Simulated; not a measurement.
# TlBr (Pm-3m): the HSE06 gap against the k mesh of the hybrid

Aim: see how gap, energy and time of TlBr (Pm-3m) follow the k mesh of the hybrid.

Program: the unnamed code. Level of theory: DFT, HSE06, plane waves, PAW; PAW set soft_1. Results are calculated unless marked as measured.

### 1. Set-up

It takes space group Pm-3m (No. 221, cubic). The conventional cell has a = 3.980 Å, b = 3.980 Å, c = 3.980 Å, α = 90.00°, β = 90.00°, γ = 90.00°. Nearest to Tl lie 8 Br at 3.45 Å. Nearest to Br lie 8 Tl at 3.45 Å. Farther neighbours and most contacts between anions are not listed.

The cell and positions come from the Crystallography Open Database and are kept as given unless a step says otherwise. Spin-orbit coupling is left out unless a step names it.

### 2. k mesh of the hybrid: 2×2×2

input.yaml

```yaml
crystal:
  lattice:
    - [3.98, 0.0, 0.0]
    - [0.0, 3.98, 0.0]
    - [0.0, 0.0, 3.98]
  atoms:
    - { symbol: Tl, position: [0.0, 0.0, 0.0] }
    - { symbol: Br, position: [0.5, 0.5, 0.5] }
kpoints:
  mp_grid: { grid: [2, 2, 2] }
  band_path:
    path: [[0.0, 0.0, 0.0], [0.0, 0.5, 0.0], [0.5, 0.5, 0.0], [0.5, 0.5, 0.5]]
    npoints: 1
hamiltonian:
  xc: hse06
  pseudopotentials: { kind: paw, paw: { folder: soft_1 } }
scf:
  occupations: { method: fixed }
  n_extra_bands: 4
output:
  eigenvalues: true
```

Started as:

```bash
> dft run input.yaml --threads 24 --pin off --max-ram 82944MiB --backend cuda --events-out ev --progress --plain --runs-dir out --devices 1 --max-vram 78GiB
```

Numbers of over 12 decimals in the logs are rounded to 6 here.

The log of the run:

```text
scf.n_extra_bands = 4 over 10 filled bands (N_el = 20.0): the run solves 14 bands
exact exchange: scf.exx.singularity resolves to wigner_seitz, which cuts the screened interaction at the faces of the exchange supercell's Wigner-Seitz cell, so that each pair interacts once, at the shortest of its separations (the periodic images that this leaves out come, for a point-like exchange hole, to about 0.056 eV on a filled level). The cut falls within the interaction's reach, and what an exchange supercel [...]
GPUs: using 1 of 1 available (devices: 1).
Engine: dft, aarch64-unknown-linux-gnu
Pseudopotentials: kind: paw
Pseudopotential: Tl, paw, valence charge 13, recommended cutoff 420 eV (normal), soft_1/Tl.paw
Pseudopotential: Br, paw, valence charge 7, recommended cutoff 420 eV (normal), soft_1/Br.paw
Functional definition: HSE06
  parameter a = 0.25
  parameter omega = 0.11/bohr
  exchange = pbe_x - a*pbe_x_sr(omega) + a*exact_x_sr(omega)
  correlation = pbe_c
davidson cushion auto → on  (no smearing: the cushion is to keep the highest requested band from converging to the state above it; pin scf.eigensolver.cushion to override)
device memory: the entry about to start is reckoned to put 1.0 GiB on a device that reports 175.9 GiB free (of which the cap on the GPU budget leaves the run 78.0 GiB)
GPU FFT provider: cuFFT
GPU libraries: cuBLAS 13.8.1, cuFFT 12.4.0, cuSOLVER 12.3.2
GPU matrix products: emulated (plane waves: as basis.precision tells), large ones in fixed point in workspaces of 1.00 GiB
Crystal: 2 atoms, lattice volume = 63.045 Å³
Basis set: ecut = 420 eV, 1237 PW (Γ)
Bands: 14, of which v1, the nominal top of the filled ones, is band 10 counted from 1 (9 counted from 0)
Symmetry: 48 space group operations
Space group: Pm-3m (ITA 221), of the structure as read, at distance tolerance 4.0e-5 Å
k-points: 4 of 8
Non-local potential: Tl, projectors of the file, l = 0: 2, l = 1: 2, l = 2: 2, l = 3: 1
Non-local potential: Br, projectors of the file, l = 0: 2, l = 1: 2, l = 2: 2
PAW form: soft (Blöchl's): semilocal exchange-correlation on the pseudo side does not see the compensation charge
PAW frozen core: Tl, regenerated for the run's functional, and the local potential with it (the file was generated under x = pbe(κ = 0.804, μ = 0.219515), c = pbe(β = 0.066725))
PAW frozen core: Br, regenerated for the run's functional, and the local potential with it (the file was generated under x = pbe(κ = 0.804, μ = 0.219515), c = pbe(β = 0.066725))
PAW one-centre angular grid: Tl, 590 points (default); XC on 64 Gauss nodes
PAW one-centre angular grid: Br, 110 points (default); XC on 64 Gauss nodes
Initial density: superposition of atomic densities (chi_scale 0.1, normalization cell, long waves kept (reshape's long-wave potential 0.00 eV rms))
Initial wavefunctions: pseudopotential atomic-orbital guess
GPU buffer pool allocated for 19683 grid points (all kernels)
GPU transforms: local potential and band sums: pruned to the plane-wave sphere, on 27×27×27
Functional: x = pbe(κ = 0.804, μ = 0.219515), c = pbe(β = 0.066725), warm-up for x = pbe(κ = 0.804, μ = 0.219515) + 0.25 (exact − pbe) at short range (hse, ω = 0.207870 Å⁻¹), c = pbe(β = 0.066725); HSE06 as pw.x's `hse` composes it (authors' and Libxc's form: `xc: wpbeh`)
SCF iter   1: F=—  HF=-14230.944756 eV  |F-HF|=—  |Δ(HF+E_count)|=         —  Δρ=2.72e-2  dr2=7.12e-1  ethr=1.00e-1  ⟨swp⟩=6.5  Hψ=168  notcnv=0
preconditioner: auto → none  [insulator: Δε(μ)=1.358 eV  Ē_g=13.637 eV  n_scr=18 (ndim 8)  ℏωp=20.9 eV  f_vac=0.000]
iter 2 solved again at ethr=1.40e-4 eV; its pass at ethr=3.56e-3 eV (dr2=2.80e-2 eV) is discarded
SCF iter   2: F=—  HF=-14230.682685 eV  |F-HF|=—  |Δ(HF+E_count)|=   2.62e-1  Δρ=7.66e-3  dr2=2.80e-2  ethr=1.40e-4  ⟨swp⟩=3.0  Hψ=315  notcnv=0
SCF iter   3: F=—  HF=-14230.681886 eV  |F-HF|=—  |Δ(HF+E_count)|=   7.99e-4  Δρ=3.81e-3  dr2=5.61e-3  ethr=1.40e-4  ⟨swp⟩=2.8  Hψ=132  notcnv=0
[...]
Frozen-core exchange: fock
SCF iter   1: F=—  HF=-14235.992517 eV  |F-HF|=—  |Δ(HF+E_count)|=         —  Δρ=5.23e-3  dr2=1.73e-2  ethr=1.70e-7  ⟨swp⟩=7.5  Hψ=319  notcnv=0
preconditioner: auto → none  [insulator: Δε(μ)=2.547 eV  Ē_g=14.900 eV  n_scr=18 (ndim 8)  ℏωp=20.9 eV  f_vac=0.000]
SCF iter   2: F=—  HF=-14235.985315 eV  |F-HF|=—  |Δ(HF+E_count)|=   7.20e-3  Δρ=1.41e-3  dr2=1.14e-3  ethr=1.70e-7  ⟨swp⟩=5.0  Hψ=250  notcnv=0
SCF iter   3: F=—  HF=-14235.989102 eV  |F-HF|=—  |Δ(HF+E_count)|=   3.79e-3  Δρ=7.68e-4  dr2=3.34e-4  ethr=1.70e-7  ⟨swp⟩=4.8  Hψ=214  notcnv=0
SCF iter   4: F=—  HF=-14235.988961 eV  |F-HF|=—  |Δ(HF+E_count)|=   1.40e-4  Δρ=1.06e-4  dr2=7.81e-6  ethr=1.70e-7  ⟨swp⟩=3.2  Hψ=185  notcnv=0
SCF iter   5: F=-14235.988959 eV  HF=-14235.988959 eV  |F-HF|=2.26e-8  |Δ(HF+E_count)|=   1.72e-6  Δρ=6.97e-6  dr2=2.03e-6  ethr=2.90e-8  ⟨swp⟩=3.0  Hψ=143  notcnv=0
SCF 2 stopped early in 5 iterations: F = -14235.988959 eV  dr2 = 2.03e-6
  greatest PAW one-centre occupation: 0.968 electrons in one spin orbital (limit 2), on the Tl atom at site 0 (counted from 0), in its partial waves of l = 2
hybrid outer 1: dexx = +4.144e-3 eV, tail = 1.27e-5 eV
GPU FFT provider: cuFFT
GPU libraries: cuBLAS 13.8.1, cuFFT 12.4.0, cuSOLVER 12.3.2
GPU matrix products: emulated (plane waves: as basis.precision tells), large ones in fixed point in workspaces of 1.00 GiB
GPU buffer pool allocated for 19683 grid points (all kernels)
GPU transforms: local potential and band sums: pruned to the plane-wave sphere, on 27×27×27
Exchange kernel: α = 0.2500, screened, ω = 0.2079 Å⁻¹, Wigner–Seitz truncation, v(0) = 775.3778 eV·Å³, q-mesh 2×2×2, nearest image of the exchange supercell L = 7.96 Å, pair-density grid 18×18×18, without the augmentation charges, whose exchange is taken in its separable form by FFT convolution over the k-point mesh (sized by the pseudopotential files, 27×27×27 at the most), smooth part of the exact exchange by density-matrix convolution in up to 314.3 MiB of GPU memory as planned if the GPU has room (build and FFT work areas not counted)
Frozen-core exchange: fock
SCF iter   1: F=—  HF=-14235.988940 eV  |F-HF|=—  |Δ(HF+E_count)|=         —  Δρ=2.27e-5  dr2=4.25e-7  ethr=3.17e-7  ⟨swp⟩=3.0  Hψ=132  notcnv=0
preconditioner: auto → none  [insulator: Δε(μ)=2.519 eV  Ē_g=14.836 eV  n_scr=18 (ndim 8)  ℏωp=20.9 eV  f_vac=0.000]
iter 2 solved again at ethr=5.96e-11 eV; its pass at ethr=1.70e-9 eV (dr2=1.19e-8 eV) is discarded
SCF iter   2: F=-14235.988940 eV  HF=-14235.988940 eV  |F-HF|=1.75e-9  |Δ(HF+E_count)|=   6.50e-9  Δρ=8.36e-6  dr2=2.08e-8  ethr=5.96e-11  ⟨swp⟩=2.0  Hψ=320  notcnv=0
SCF 3 converged in 2 iterations: F = -14235.988940 eV  dr2 = 2.08e-8
hybrid outer 2: dexx = +1.057e-7 eV, tail = 4.62e-8 eV, Δε = 3.05e-3 eV (about 2.42e-4 eV left of the loop's levels)
device memory: the entry about to start is reckoned to put 0.3 GiB on a device that reports 175.4 GiB free (of which the cap on the GPU budget leaves the run 78.0 GiB)
NSCF: frozen V_eff on 4 k-points
hybrid SCF converged: 2 outer / 7 inner (+5 warm-up), last move |dexx| = 1.06e-7 eV, tail = 4.62e-8 eV
Stability not checked: this state was not tested for a lower state beside it, because the functional holds exact exchange (a hybrid, or Hartree-Fock), whose exchange loop this test does not read (fock_operator; see scf.lower_state_search)
Free energy (F): -14235.988941 eV
Frozen-core exchange: fock
Harris-Foulkes:  -14235.988941 eV  (|F-HF|=1.75e-9)
Internal energy: -14235.988941 eV  (E = F + TS)
E sigma→0 (E₀):  -14235.988941 eV
Fermi energy:    4.876170 eV
--- Per-component energies (eV) ---
  E_band       = -66.263521
  E_kinetic    = 398.739982
  E_local      = -1137.885990  (includes V_loc(G=0)·N_el)
  E_nonlocal   = 367.098095
  E_hartree    = 406.666280
  E_xc         = -306.178985
  E_vxc        = -187.261279  (∫ρ·V_xc dr)
  E_exx        = -41.220371  (= α·E_x^exact, valence–valence)
  E_paw        = -12540.397796  (= ΣΔE_a)
  E_vpaw       = -237.846881  (= ΣTr[D̂ρ^β])
  E_aug_tail   = -0.000046  (compensation charges beyond the density's cutoff)
  E_ewald      = -1382.950630
  E_core_change = 0.140521  (= ΣΔE_core)
  E_smearing   = -0.000000  (= −TS)
  E_closure    = -0.000000  (closes the sum)
  Σ components = -14235.988941   (vs F -14235.988941, Δ=0.00e0)
--- Band table (eV) ---
  k-point 0: bands = [... 6 lower, -0.0447, 3.3167, 3.3167, 3.3167, 12.6967, 12.6967, 13.0597, 13.0597]
  k-point 1: bands = [... 6 lower, -1.2092, 3.8516, 3.8516, 4.8762, 7.3951, 11.4463, 11.4463, 13.7729]
  k-point 2: bands = [... 6 lower, 0.8558, 1.6095, 1.6095, 3.9487, 10.5534, 10.5534, 13.1936, 13.4742]
  k-point 3: bands = [... 6 lower, 1.9292, 2.6531, 2.6531, 2.6531, 7.6109, 7.6109, 7.6109, 18.8698]
```

Wall time 2.5 s (1 × NVIDIA GB200 (shared by 2 runs) with 24 threads of Arm Neoverse V2, shared host); peak memory 1.1 GiB; 6.4 s of CPU time.

In the SCF lines HF is the Harris–Foulkes energy and dr2 the Hartree energy of the density residual, in eV; the loop may stop once dr2 is under the threshold and the program's other checks hold. Hψ counts applications of the Hamiltonian.

Numbers from this step:

| Item | Value |
| --- | --- |
| gap | 2.519 eV |
| valence top at | X |
| conduction bottom at | X |
| least direct gap | 2.519 eV |
| exact-exchange fraction | 0.25 |

The gap is direct, at (0.000, 0.500, 0.000).

### 3. k mesh of the hybrid: 4×4×4

Changes to input.yaml since step 2:

```diff
@@ -9,3 +9,3 @@
 kpoints:
-  mp_grid: { grid: [2, 2, 2] }
+  mp_grid: { grid: [4, 4, 4] }
   band_path:
```

The log of the run:

```text
[...]
GPUs: using 1 of 1 available (devices: 1).
[...]
GPU FFT provider: cuFFT
GPU libraries: cuBLAS 13.8.1, cuFFT 12.4.0, cuSOLVER 12.3.2
[...]
Crystal: 2 atoms, lattice volume = 63.045 Å³
Basis set: ecut = 420 eV, 1237 PW (Γ)
Bands: 14, of which v1, the nominal top of the filled ones, is band 10 counted from 1 (9 counted from 0)
[... 1 set-up line as in the run before ...]
[...]
k-points: 10 of 64
[...]
Internal energy: -14236.432924 eV  (E = F + TS)
E sigma→0 (E₀):  -14236.432924 eV
Fermi energy:    4.763876 eV
[...]
--- Band table (eV; the first three rows and the last of 10) ---
  k-point 0: bands = [... 6 lower, -0.0682, 3.1570, 3.1570, 3.1570, 12.5849, 12.5849, 13.0529, 13.0529]
  k-point 1: bands = [... 6 lower, -0.6915, 3.4061, 3.4061, 3.7193, 9.6460, 12.2288, 12.2288, 12.9830]
  k-point 2: bands = [... 6 lower, -1.2517, 3.6823, 3.6823, 4.7639, 7.3118, 11.4420, 11.4420, 13.6436]
  k-point 9: bands = [... 6 lower, 2.0201, 2.4585, 2.4585, 2.4585, 7.5793, 7.5793, 7.5793, 18.7414]
[key lines of the parts left out:]
Free energy (F): -14236.432924 eV
```

Run time: 3.2 s. Hardware: 1 × NVIDIA GB200 (shared by 2 runs) with 24 threads; peak memory 1.1 GiB.

This step gave:

```yaml
gap: 2.548 eV
valence_top_at: X
conduction_bottom_at: X
least_direct_gap: 2.548 eV
```

The gap is 2.548 eV, +0.029 eV from the run before at this level.

### 4. k mesh of the hybrid: 6×6×6

Changes to input.yaml since step 3:

```diff
@@ -9,3 +9,3 @@
 kpoints:
-  mp_grid: { grid: [4, 4, 4] }
+  mp_grid: { grid: [6, 6, 6] }
   band_path:
```

The log of the run:

```text
[...]
GPUs: using 1 of 1 available (devices: 1).
[...]
GPU FFT provider: cuFFT
GPU libraries: cuBLAS 13.8.1, cuFFT 12.4.0, cuSOLVER 12.3.2
[...]
Crystal: 2 atoms, lattice volume = 63.045 Å³
Basis set: ecut = 420 eV, 1237 PW (Γ)
Bands: 14, of which v1, the nominal top of the filled ones, is band 10 counted from 1 (9 counted from 0)
[... 1 set-up line as in the run before ...]
[...]
k-points: 20 of 216
[...]
Internal energy: -14236.441786 eV  (E = F + TS)
E sigma→0 (E₀):  -14236.441786 eV
Fermi energy:    4.759604 eV
[...]
--- Band table (eV; the first three rows and the last of 20) ---
  k-point 0: bands = [... 6 lower, -0.0685, 3.1498, 3.1498, 3.1498, 12.5805, 12.5805, 13.0528, 13.0528]
  k-point 1: bands = [... 6 lower, -0.3901, 3.2715, 3.2715, 3.4037, 10.8398, 12.6363, 12.6363, 12.7621]
  k-point 2: bands = [... 6 lower, -0.9794, 3.5332, 3.5332, 4.1187, 8.5389, 11.8314, 11.8314, 13.2509]
  k-point 19: bands = [... 6 lower, 2.0240, 2.4503, 2.4503, 2.4503, 7.5784, 7.5784, 7.5784, 18.7359]
[key lines of the parts left out:]
Free energy (F): -14236.441786 eV
```

Wall time 5 s (1 × NVIDIA GB200 (shared by 2 runs) with 24 threads); peak memory 1.2 GiB; 13 s of CPU time.

This step gave:

| Property | Result |
| --- | --- |
| gap | 2.548 eV |
| valence top at | X |
| conduction bottom at | X |
| least direct gap | 2.548 eV |

The gap is 2.548 eV, as in the run before at this level.

### 5. The series

Differences are against the last row; a negative gap means that bands overlap, and a run with a band path holds that path's time. Times are wall times on 1 × NVIDIA GB200 (shared by 2 runs) with 24 threads of Arm Neoverse V2, shared host, good to a factor of about two.

| k mesh of the hybrid | gap (eV) | direct gap (eV) | gap error (eV) | energy error (meV/atom) | irreducible k | time |
| --- | --- | --- | --- | --- | --- | --- |
| 2×2×2 | 2.519 | 2.519 | −0.029 | +226.4 | 4 | 2.5 s |
| 4×4×4 | 2.548 | 2.548 | +0.0003 | +4.4 | 10 | 3.2 s |
| 6×6×6 | 2.548 | 2.548 | +0.000 | +0.0 | 20 | 5 s |

### 6. Results

| Item | Value |
| --- | --- |
| 2×2×2 | 2.519 eV |
| 4×4×4 | 2.548 eV |
| 6×6×6 | 2.548 eV |

The gap holds to 0.02 eV from 4×4×4 on. At 2×2×2 the gap is off by −0.029 eV and the energy by +226 meV/atom. The gap is read over the mesh and added points near the edges, so meshes differ mainly through the density and, for a hybrid, the exchange operator.

[Paths, hosts, dates, memory and timing lines, banners, echoed tables and standing remarks are left out of the program output.]

[Logs are printed without paths, hosts, clocks, repeated set-up lines and the standing remarks that a program may print on its own settings, such as how far it seeks lower states.]

[Runs of the session that timed out or met a known fault of the program may be left out.]

[Cells called generated may have been cut or substituted from an entry of the Crystallography Open Database or the Materials Project.]

[Hosts, paths, dates, database ids (printed as entryN), source tags and the programs' standing remarks are cut or masked in the printed files.]
